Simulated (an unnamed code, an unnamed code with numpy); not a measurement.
Records of electronic-structure calculations.

```cif
data_sio2
_symmetry_space_group_name_H-M 'I-42d'
_symmetry_Int_Tables_number 122
_cell_length_a 4.9815
_cell_length_b 4.9815
_cell_length_c 7.3360
_cell_angle_alpha 90.000
_cell_angle_beta 90.000
_cell_angle_gamma 90.000
_cell_volume 182.05
loop_
_atom_site_label
_atom_site_type_symbol
_atom_site_symmetry_multiplicity
_atom_site_Wyckoff_symbol
_atom_site_fract_x
_atom_site_fract_y
_atom_site_fract_z
_atom_site_occupancy
Si1 Si 4 a 0.00000 0.00000 0.00000 1
O1 O 8 d 0.25000 0.59671 0.37500 1
_calc_subject 'SiO2: band edges, effective masses and transport'
_calc_method 'DFT PBEsol, scalar-relativistic, plane waves, PAW; PAW set soft_1'
_calc_program 'unnamed code and the unnamed code with numpy post-processing'
_calc_settings_of_one_run 'cutoff 600 eV, 6×6×6 k-mesh, fixed occupations, PAW set soft 1'
_calc_cost '5 runs, 31 s in all on 8 threads of Arm Neoverse V2, shared host (the runs of this entry)'
_calc_notes 'Semilocal functionals usually give gaps that are too small, and light masses that are too light along with them.'
_calc_gap '5.819 eV, direct'
_calc_valence_band_maximum 'Γ'
_calc_conduction_band_minimum 'Γ'
_calc_electron_masses_m '0.542, 0.55, 0.55'
_calc_hole_masses_along_100_from_the_top_branch_down_m '6.97, 2.66'
_calc_hole_masses_along_001_from_the_top_branch_down_m '2.63, 2.63'
_calc_seebeck_coefficient_at_300_k_n_type_1e19_cm_minus3_x_y_z '-223, -223, -228 µV/K'
_calc_seebeck_coefficient_at_300_k_p_type_1e19_cm_minus3_x_y_z '545, 545, 528 µV/K'
```

[Launcher and loader lines and one remark on files are left out of these logs.]

[Logs are printed without paths, hosts, clocks, repeated set-up lines and the standing remarks that a program may print on its own settings, such as how far it seeks lower states.]

[Hosts, paths, dates, database ids (printed as entryN), source tags and the programs' standing remarks are cut or masked in the printed files.]
